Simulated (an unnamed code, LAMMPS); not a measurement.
## Liquid 52SiO2-48Li2O (mol %) at 3300 K (69 atoms): cost and accuracy of settings

Aim: see how far forces, energy, pressure and gap of liquid 52SiO2-48Li2O (mol %) at 3300 K (69 atoms) move when the settings change, and what each change costs. A setting counts as converged where the r.m.s. difference of forces stays under 1 % of the r.m.s. force.

Calculated with the unnamed code; Kohn-Sham DFT, PBE, PAW (set soft_2), plane waves.

### 1. Starting point

The cell holds 69 atoms: 12 Si, 22 Li and 35 O. Its edges and angles: a = 9.078 Å, b = 9.078 Å, c = 9.078 Å, α = 90.0°, β = 90.0°, γ = 90.0°. 69 atoms (12 Si, 22 Li, 35 O) placed at random at 2.33 g/cm³, melted at 4000 K for 10 ps at fixed volume with the Morse and Coulomb pair potential with partial charges (Pedone, Malavasi, Menziani, Cormack and Segre, J. Phys. Chem. B 110, 11780 (2006)). Snapshot at the end of a hold of 10 ps at 3300 K and fixed volume.

Before any run, some limits are plain. The network of bonds at the start is that of the classical potential that made the cell, and needn't be the one that DFT or experiment would give. Sampling is at Γ alone, for a cell whose shortest periodic width is 9 Å.

### 2. Making the structure

A classical potential makes the cell.

This step: classical MD, Morse and Coulomb pair potential with partial charges (Pedone, Malavasi, Menziani, Cormack and Segre, J. Phys. Chem. B 110, 11780 (2006)) (LAMMPS 22 Jul 2025 - Update 4).

Input file in.lmp:

```
# melt-quench of Si12Li22O35
units metal
atom_style charge
boundary p p p
region box block 0 9.0778 0 9.0778 0 9.0778
create_box 3 box
mass 1 28.0850   # Si
mass 2 6.9400   # Li
mass 3 15.9990   # O
create_atoms 1 random 12 207309 NULL overlap 1.5 maxtry 2000
create_atoms 2 random 22 207316 NULL overlap 1.5 maxtry 2000
create_atoms 3 random 35 207323 NULL overlap 1.5 maxtry 2000
pair_style hybrid/overlay pedone 5.5 coul/long 8.0
pair_coeff * * coul/long
pair_coeff 1 3 pedone 0.340554 2.006700 2.100000 1   # Si-O
pair_coeff 2 3 pedone 0.001114 3.429506 2.681360 1   # Li-O
pair_coeff 3 3 pedone 0.042395 1.379316 3.618701 22   # O-O
set type 1 charge 2.4
set type 2 charge 0.6
set type 3 charge -1.2
kspace_style pppm 1.0e-4
neigh_modify delay 0 every 1 check yes
thermo_style custom step time temp pe press density
thermo_modify norm yes
timestep 0.002
thermo 100
min_style cg
minimize 1e-4 1e-4 200 2000
reset_timestep 0
velocity all create 4000 207310 mom yes dist gaussian
fix lim all nve/limit 0.05
fix lan all langevin 4000 4000 0.2 207311 zero yes
thermo 500
run 1000 post no
# [... 10 lines left out ...]
compute msd all msd com yes
thermo 1250
fix md all nvt temp 3300 3300 0.2
run 5000 post no
print "== T3300: mean square displacement over the hold $(c_msd[4]:%.2f) A^2"
unfix md
uncompute msd
write_dump all custom T3300.dump id type xs ys zs modify sort id
```

The run is started by

```sh
lmp -in in.lmp -log none -nocite
```

Numbers of over 12 decimals in the logs are rounded to 6 here.

Log:

```text
LAMMPS (22 Jul 2025 - Update 4)
Created orthogonal box = (0 0 0) to (9.0778 9.0778 9.0778)
Created 12 atoms
Created 22 atoms
Created 35 atoms
PPPM initialization ...
  G vector (1/distance) = 0.37260805
  grid = 9 9 9
  estimated relative force accuracy = 7.7414214e-05
   Step          Time           Temp          PotEng         Press         Density
         0   0              0             -1.9612051      717420.82      2.3300109
        61   0.122          0             -11.118581      13760.963      2.3300109
Minimization stats:
  Stopping criterion = energy tolerance
[... 18 lines left out ...]
   Step          Time           Temp          PotEng         Press         Density
[... 5 lines left out ...]
   Step          Time           Temp          PotEng         Press         Density
[... 2 lines left out ...]
     12500   25             3027.8066     -10.729361      43552.384      2.3300109
     13750   27.5           2739.7607     -10.730416      80564.735      2.3300109
     15000   30             2914.5341     -10.815166      95823.315      2.3300109
     16000   32             3477.4715     -10.781387      98685.933      2.3300109
== T3300: mean square displacement over the hold 67.06 A^2
```

### 3. Plane-wave single point

The first run fixes the reference, at a cutoff of 420 eV.

Input file input.yaml:

```yaml
crystal:
  lattice:
    - [9.0778, 0.0, 0.0]
    - [0.0, 9.0778, 0.0]
    - [0.0, 0.0, 9.0778]
  atoms:
    - { symbol: Si, position: [0.21685, 0.73213, 0.88789] }
    - { symbol: Si, position: [0.89104, 0.42616, 0.94414] }
    - { symbol: Si, position: [0.2358, 0.41945, 0.81954] }
    - { symbol: Si, position: [0.68856, 0.85336, 0.05577] }
    - { symbol: Si, position: [0.71251, 0.65344, 0.76051] }
    - { symbol: Si, position: [0.5751, 0.86648, 0.41977] }
    - { symbol: Si, position: [0.0931, 0.71556, 0.38744] }
    - { symbol: Si, position: [0.48446, 0.36056, 0.24582] }
    - { symbol: Si, position: [0.96792, 0.87756, 0.6868] }
    - { symbol: Si, position: [0.30262, 0.1518, 0.59823] }
    - { symbol: Si, position: [0.98597, 0.98725, 0.1047] }
    - { symbol: Si, position: [0.60909, 0.36434, 0.54281] }
    - { symbol: Li, position: [0.80802, 0.34542, 0.25306] }
    - { symbol: Li, position: [0.77659, 0.15946, 0.73836] }
    - { symbol: Li, position: [0.73692, 0.20214, 0.04147] }
    - { symbol: Li, position: [0.33281, 0.49846, 0.06735] }
    - { symbol: Li, position: [0.63817, 0.04941, 0.26152] }
    - { symbol: Li, position: [0.10988, 0.01314, 0.86044] }
    - { symbol: Li, position: [0.29412, 0.80017, 0.13536] }
    - { symbol: Li, position: [0.67702, 0.61527, 0.2306] }
    - { symbol: Li, position: [0.84092, 0.5336, 0.44102] }
    - { symbol: Li, position: [0.88983, 0.66916, 0.02764] }
    - { symbol: Li, position: [0.96646, 0.23449, 0.73314] }
    - { symbol: Li, position: [0.53828, 0.90803, 0.72272] }
    - { symbol: Li, position: [0.2787, 0.83674, 0.516] }
    - { symbol: Li, position: [0.06303, 0.5408, 0.26726] }
    - { symbol: Li, position: [0.40135, 0.0137, 0.93116] }
    - { symbol: Li, position: [0.01506, 0.35728, 0.53049] }
    - { symbol: Li, position: [0.25543, 0.51215, 0.54989] }
    - { symbol: Li, position: [0.91329, 0.03559, 0.41751] }
    - { symbol: Li, position: [0.15206, 0.23921, 0.25424] }
    - { symbol: Li, position: [0.32376, 0.07977, 0.2389] }
    - { symbol: Li, position: [0.4442, 0.63159, 0.43402] }
    - { symbol: Li, position: [0.48859, 0.30012, 0.87126] }
    - { symbol: O, position: [0.02592, 0.78162, 0.54735] }
    - { symbol: O, position: [0.91309, 0.03832, 0.65261] }
    - { symbol: O, position: [0.88276, 0.47646, 0.1041] }
    - { symbol: O, position: [0.13656, 0.64574, 0.05304] }
    - { symbol: O, position: [0.05571, 0.41771, 0.84437] }
    - { symbol: O, position: [0.67317, 0.59928, 0.57936] }
    - { symbol: O, position: [0.19986, 0.12543, 0.44872] }
    - { symbol: O, position: [0.42849, 0.9059, 0.30361] }
    - { symbol: O, position: [0.62454, 0.02281, 0.96608] }
    - { symbol: O, position: [0.59929, 0.3991, 0.71062] }
    - { symbol: O, position: [0.91482, 0.13373, 0.14525] }
    - { symbol: O, position: [0.30571, 0.32649, 0.9393] }
    - { symbol: O, position: [0.8485, 0.88433, 0.03485] }
    - { symbol: O, position: [0.83309, 0.25248, 0.89247] }
    - { symbol: O, position: [0.35856, 0.7761, 0.92784] }
    - { symbol: O, position: [0.2503, 0.58793, 0.77118] }
    - { symbol: O, position: [0.55734, 0.42843, 0.38732] }
    - { symbol: O, position: [0.26696, 0.6853, 0.38506] }
    - { symbol: O, position: [0.78515, 0.31072, 0.50763] }
    - { symbol: O, position: [0.60139, 0.24497, 0.18568] }
    - { symbol: O, position: [0.45413, 0.22355, 0.55666] }
    - { symbol: O, position: [0.15256, 0.97835, 0.0576] }
    - { symbol: O, position: [0.06217, 0.5394, 0.44678] }
    - { symbol: O, position: [0.63796, 0.81351, 0.21137] }
    - { symbol: O, position: [0.71989, 0.97144, 0.42422] }
    - { symbol: O, position: [0.63961, 0.75946, 0.92126] }
    - { symbol: O, position: [0.82126, 0.79026, 0.70666] }
    - { symbol: O, position: [0.01347, 0.86096, 0.29411] }
    - { symbol: O, position: [0.20402, 0.26642, 0.70202] }
    - { symbol: O, position: [0.49662, 0.83265, 0.55341] }
    - { symbol: O, position: [0.52631, 0.50483, 0.10622] }
    - { symbol: O, position: [0.81351, 0.5684, 0.85692] }
    - { symbol: O, position: [0.29031, 0.01346, 0.72068] }
    - { symbol: O, position: [0.07263, 0.81552, 0.8173] }
    - { symbol: O, position: [0.32625, 0.33499, 0.27797] }
kpoints:
  mp_grid: { grid: [1, 1, 1] }
hamiltonian:
  xc: pbe
scf:
  occupations: { method: fermi_dirac, width: 0.05 }
output:
  forces: true
  stress: true
  populations: true
  dos:
    method: { smearing: { sigma: 0.1 } }
    de: 0.1
    projected: { site_lists: { Li: [Li], O: [O], Si: [Si] } }
  eigenvalues: true
  write_density: true
  write_potential: true
  volumetric_format: npy
```

The run is started by

```sh
dft run input.yaml --threads 4 --pin off --max-ram 8192MiB --backend cpu --events-out ev --progress --plain --runs-dir out
```

Log:

```text
Engine: dft, aarch64-unknown-linux-gnu
Pseudopotentials: kind: paw
Pseudopotential: Si, paw, valence charge 4, recommended cutoff 420 eV (normal), Si.paw
Pseudopotential: Li, paw, valence charge 3, recommended cutoff 420 eV (normal), Li.paw
Pseudopotential: O, paw, valence charge 6, recommended cutoff 420 eV (normal), O.paw
Functional definition: PBE
  parameter kappa = 0.804
  parameter beta = 0.066725
  exchange = pbe_x(kappa = kappa, mu = beta*pi^2/3)
  correlation = pbe_c(beta = beta)
Crystal: 69 atoms, lattice volume = 748.069 Å³
Basis set: ecut = 420 eV, 14771 PW (Γ), exchange–correlation on 128×128×128 points (8 copies of the dense FFT grid, shifted against one another)
Bands: 231, of which v1, the nominal top of the filled ones, is band 162 counted from 1 (161 counted from 0)
Symmetry: 1 space group operations
Space group: P1 (ITA 1), of the structure as read, at distance tolerance 9.1e-5 Å
k-points: 1
Non-local potential: Si, projectors of the file, l = 0: 2, l = 1: 2, l = 2: 2
Non-local potential: Li, projectors of the file, l = 0: 3, l = 1: 2, l = 2: 1
Non-local potential: O, projectors of the file, l = 0: 2, l = 1: 2, l = 2: 1
PAW form: soft (Blöchl's): semilocal exchange-correlation on the pseudo side does not see the compensation charge
PAW one-centre angular grid: Si, 110 points (default); XC on 64 Gauss nodes
PAW one-centre angular grid: Li, 110 points (default); XC on 64 Gauss nodes
PAW one-centre angular grid: O, 110 points (default); XC on 64 Gauss nodes
Initial density: superposition of atomic densities (neutral atoms: chi_scale 0, normalization atom), corrected by the library's trained network
Initial wavefunctions: pseudopotential atomic-orbital guess
Functional: x = pbe(κ = 0.804, μ = 0.219515), c = pbe(β = 0.066725)
SCF iter   1: F=—  HF=-32038.442910 eV  |F-HF|=—  |Δ(HF+E_count)|=         —  Δρ=4.55e-3  dr2=2.56e-1  ethr=1.77e-3  ⟨swp⟩=5.0  Hψ=973  notcnv=0  defer=59
preconditioner: auto → Resta (q_TF=auto, 2.373 Å⁻¹)  ε∞=3.3  [insulator: Δε(μ)=1.625 eV  Ē_g=14.858 eV  σ=0.050 eV  W_gap=1.00  n_scr=170 (ndim 8)  ℏωp=22.7 eV  f_vac=0.060  D(μ)=0.00/eV (n_scr^D=0)  ε∞_Penn≈3.3]
SCF iter   2: F=—  HF=-32038.392938 eV  |F-HF|=—  |Δ(HF+E_count)|=   5.00e-2  Δρ=2.56e-3  dr2=6.28e-2  ethr=7.89e-5  ⟨swp⟩=2.0  Hψ=390  notcnv=0  defer=62
SCF iter   3: F=—  HF=-32038.382632 eV  |F-HF|=—  |Δ(HF+E_count)|=   1.03e-2  Δρ=1.27e-3  dr2=2.11e-2  ethr=1.94e-5  ⟨swp⟩=2.0  Hψ=290  notcnv=0  defer=62
SCF iter   4: F=—  HF=-32038.378657 eV  |F-HF|=—  |Δ(HF+E_count)|=   3.98e-3  Δρ=5.12e-4  dr2=2.24e-3  ethr=6.51e-6  ⟨swp⟩=2.0  Hψ=298  notcnv=0  defer=62
SCF iter   5: F=—  HF=-32038.378488 eV  |F-HF|=—  |Δ(HF+E_count)|=   1.69e-4  Δρ=2.66e-4  dr2=5.22e-4  ethr=6.92e-7  ⟨swp⟩=2.0  Hψ=296  notcnv=0  defer=62
SCF iter   6: F=—  HF=-32038.378498 eV  |F-HF|=—  |Δ(HF+E_count)|=   9.88e-6  Δρ=8.29e-5  dr2=4.61e-5  ethr=1.61e-7  ⟨swp⟩=2.0  Hψ=303  notcnv=0  defer=62
SCF iter   7: F=—  HF=-32038.379743 eV  |F-HF|=—  |Δ(HF+E_count)|=   1.25e-3  Δρ=4.29e-5  dr2=1.23e-5  ethr=1.42e-8  ⟨swp⟩=2.0  Hψ=393  notcnv=0  defer=62
SCF iter   8: F=—  HF=-32038.379747 eV  |F-HF|=—  |Δ(HF+E_count)|=   3.72e-6  Δρ=1.33e-5  dr2=1.37e-6  ethr=3.80e-9  ⟨swp⟩=2.0  Hψ=278  notcnv=0  defer=62
SCF iter   9: F=—  HF=-32038.379748 eV  |F-HF|=—  |Δ(HF+E_count)|=   1.01e-6  Δρ=7.18e-6  dr2=3.54e-7  ethr=4.22e-10  ⟨swp⟩=2.0  Hψ=306  notcnv=0  defer=62
SCF iter  10: F=-32038.379748 eV  HF=-32038.379748 eV  |F-HF|=2.92e-8  |Δ(HF+E_count)|=   9.40e-8  Δρ=2.29e-6  dr2=4.25e-8  ethr=3.09e-11  ⟨swp⟩=20.0  Hψ=1898  notcnv=0
SCF 1 converged in 10 iterations: F = -32038.379748 eV  dr2 = 4.25e-8
  greatest PAW one-centre occupation: 1.000 electrons in one spin orbital (limit 2), on the Li atom at site 14 (counted from 0), in its partial waves of l = 0
SCF converged after 10 iterations
Free energy (F): -32038.379748 eV
Harris-Foulkes:  -32038.379748 eV  (|F-HF|=2.92e-8)
Internal energy: -32038.379737 eV  (E = F + TS)
E sigma→0 (E₀):  -32038.379742 eV
Entropy (-TS):   -0.000011 eV (-0.000 meV/atom)
Fermi energy:    5.224324 eV
--- Per-component energies (eV) ---
  E_band       = -2655.784299
  E_kinetic    = 7275.460963
  E_local      = -18892.650053  (includes V_loc(G=0)·N_el)
  E_nonlocal   = 1256.259031
  E_hartree    = 6756.409026
  E_xc         = -3527.169705
  E_vxc        = -4221.514338  (∫ρ·V_xc dr)
  E_paw        = -12172.274732  (= ΣΔE_a)
  E_vpaw       = -1586.242890  (= ΣTr[D̂ρ^β])
  E_aug_tail   = 0.088023  (compensation charges beyond the density's cutoff)
  E_ewald      = -12734.502291
  E_smearing   = -0.000011  (= −TS)
  E_closure    = 0.000000  (closes the sum)
  Σ components = -32038.379748   (vs F -32038.379748, Δ=0.00e0)
--- Forces (eV/Å), atoms counted from 1 ---
  atom   1  Si   -11.78882193    -6.04815862    -0.10156626
  atom   2  Si     1.38637993    -3.70178922    -6.89010553
  atom   3  Si    -4.91263943    -2.66811318    -1.19614012
  atom   4  Si    -7.53442894     4.95706875    -4.67976473
  atom   5  Si    -2.70042568     4.44156827    -4.37641732
  atom   6  Si     3.09982907     5.33457612    -9.27053378
  atom   7  Si    -1.31198906     5.41235212     4.18542981
  atom   8  Si     5.24629810     2.60072007    -7.17751745
  atom   9  Si    -1.21822599    -2.37906489    -2.37853089
  atom  10  Si    -2.66925315    -2.09248311    -0.40204124
  atom  11  Si    -0.26902855    -4.37953303     2.71792535
  atom  12  Si     1.40836607    -1.79158240     2.12303494
  atom  13  Li    -0.81700898    -1.49692380    -0.29229138
  atom  14  Li    -2.22415327    -0.91751595    -0.48241816
[...]
atom  68  O      0.81696986     0.91347684     0.77168383
  atom  69  O     -6.29023795    -1.12807624    -0.08850904
  max |Σ_I F_I| component: 1.13e-4 eV/Å
--- Stress (GPa, compression-positive) ---
       11.196278       2.102004      -0.815401
        2.102007       6.803686       2.709874
       -0.815396       2.709878       6.898445
  P = ⅓ Tr σ = 8.2995 GPa (82.995 kbar)
--- Band table (eV) ---
  k-point 0: bands = ["-42.3971", "-42.1469", "-42.1343", "-41.9454", [... 215 levels ...], "14.0272", "14.2495", "14.2725", "14.2760", "14.3166", "14.5067", "14.5705", "14.5915", "14.7022", "14.7508", "14.8077", "14.9802"]
--- Löwdin populations: 69 sites ---
  site symbol       q [e]
     0     Si      2.3878
     1     Si      2.3957
     2     Si      2.4460
[...]
68      O      6.9725
  spilling = 0.012776 (of n_electrons = 324.000000)
```

It took 9.8 s on 4 threads of Arm Neoverse V1, shared host; peak memory 0.85 GiB; 32 s of CPU time.

Read from the output:

```
free energy                                      : -32038.3797 eV
free energy per atom                             : -464.3243 eV/atom
SCF cycles                                       : 10
pressure                                         : 8.299 GPa
r.m.s. force component                           : 2.738 eV/Å
longest force                                    : 13.25 eV/Å
Fermi energy                                     : 5.224 eV
gap (highest filled to lowest empty level) : 1.261 eV
spilling of the projection                       : 0.01278
```

The r.m.s. force component of 2.7 eV/Å and the pressure of 8.3 GPa set the scale for the differences below.

### 4. Cutoff 300 eV

The basis is cut, and this run measures the price in accuracy. It goes from 420 to 300 eV.

Edit input.yaml of step 3 so:

```diff
@@ -22,4 +22,3 @@
   eigenvalues: true
-  write_density: true
-  write_potential: true
-  volumetric_format: npy
+basis:
+  ecutwfc: "300 eV"
```

Log:

```text
Warning: basis.ecutwfc = 300 eV is below the records' recommended 420 eV, and the density's cutoff is lower with it unless basis.ecutrho_ratio is high enough to keep the records' density cutoff: compare with a run at a higher cutoff
[...]
Crystal: 69 atoms, lattice volume = 748.069 Å³
Basis set: ecut = 300 eV, 8829 PW (Γ), exchange–correlation on 108×108×108 points (8 copies of the dense FFT grid, shifted against one another)
Bands: 231, of which v1, the nominal top of the filled ones, is band 162 counted from 1 (161 counted from 0)
Symmetry: 1 space group operations
[...]
k-points: 1
[...]
SCF iter   1: F=—  HF=-32022.541612 eV  |F-HF|=—  |Δ(HF+E_count)|=         —  Δρ=1.80e-2  dr2=7.84e-1  ethr=1.77e-3  ⟨swp⟩=6.0  Hψ=1019  notcnv=0  defer=25
[...]
SCF iter  11: F=-32022.539427 eV  HF=-32022.539427 eV  |F-HF|=2.42e-8  |Δ(HF+E_count)|=   2.44e-8  Δρ=2.51e-6  dr2=4.05e-8  ethr=3.09e-11  ⟨swp⟩=4.0  Hψ=639  notcnv=0
SCF 1 converged in 11 iterations: F = -32022.539427 eV  dr2 = 4.05e-8
[...]
SCF converged after 11 iterations
Free energy (F): -32022.539427 eV
[...]
Internal energy: -32022.539416 eV  (E = F + TS)
E sigma→0 (E₀):  -32022.539422 eV
Entropy (-TS):   -0.000012 eV (-0.000 meV/atom)
Fermi energy:    5.217137 eV
[...]
--- Forces (eV/Å), atoms counted from 1 ---
  atom   1  Si   -11.68863934    -6.05683033    -0.02366169
  atom   2  Si     1.41122594    -3.73384797    -6.90565264
  atom   3  Si    -4.88253367    -2.72229556    -1.23048326
  atom   4  Si    -7.53534499     5.03428141    -4.68896181
  atom   5  Si    -2.76555807     4.43048407    -4.33758880
  atom   6  Si     3.05075218     5.27254320    -9.24027038
  atom   7  Si    -1.35628410     5.42445739     4.15214657
  atom   8  Si     5.19590198     2.66506012    -7.24798305
  atom   9  Si    -1.18986514    -2.36244273    -2.37560790
  atom  10  Si    -2.65101173    -2.10656971    -0.40748414
  atom  11  Si    -0.29165883    -4.40060488     2.72797705
  atom  12  Si     1.34626118    -1.88243016     2.11991171
  atom  13  Li    -0.80865263    -1.48558646    -0.29020390
  atom  14  Li    -2.19927818    -0.91799356    -0.47707603
[...]
atom  68  O      0.87183760     0.90303814     0.82070248
  atom  69  O     -6.33000387    -1.14466241    -0.08500291
  max |Σ_I F_I| component: 4.20e-4 eV/Å
--- Stress (GPa, compression-positive) ---
       11.161348       2.077346      -0.762532
        2.077349       6.888942       2.712904
       -0.762527       2.712908       6.884122
  P = ⅓ Tr σ = 8.3115 GPa (83.115 kbar)
--- Band table (eV) ---
[...]
--- Löwdin populations: 69 sites ---
  site symbol       q [e]
     0     Si      2.3737
     1     Si      2.3807
     2     Si      2.4311
[...]
68      O      6.9868
  spilling = 0.012003 (of n_electrons = 324.000000)
```

It took 6.7 s on 4 threads; peak memory 0.61 GiB.

The program notes that the cutoff lies under the one recommended for these potentials.

Forces differ from the reference by 37 meV/Å r.m.s., 1.3 % of their size, over a tolerance of 1 %; the energy by +230 meV/atom and the gap by -0.010 eV. The setting is coarser than the default on purpose.

(Part 1 of 3 ends here.)

[Logs are printed without paths, hosts, clocks, repeated set-up lines and the standing remarks that a program may print on its own settings, such as how far it seeks lower states.]

[Hosts, paths, dates, database ids (printed as entryN), source tags and the programs' standing remarks are cut or masked in the printed files.]
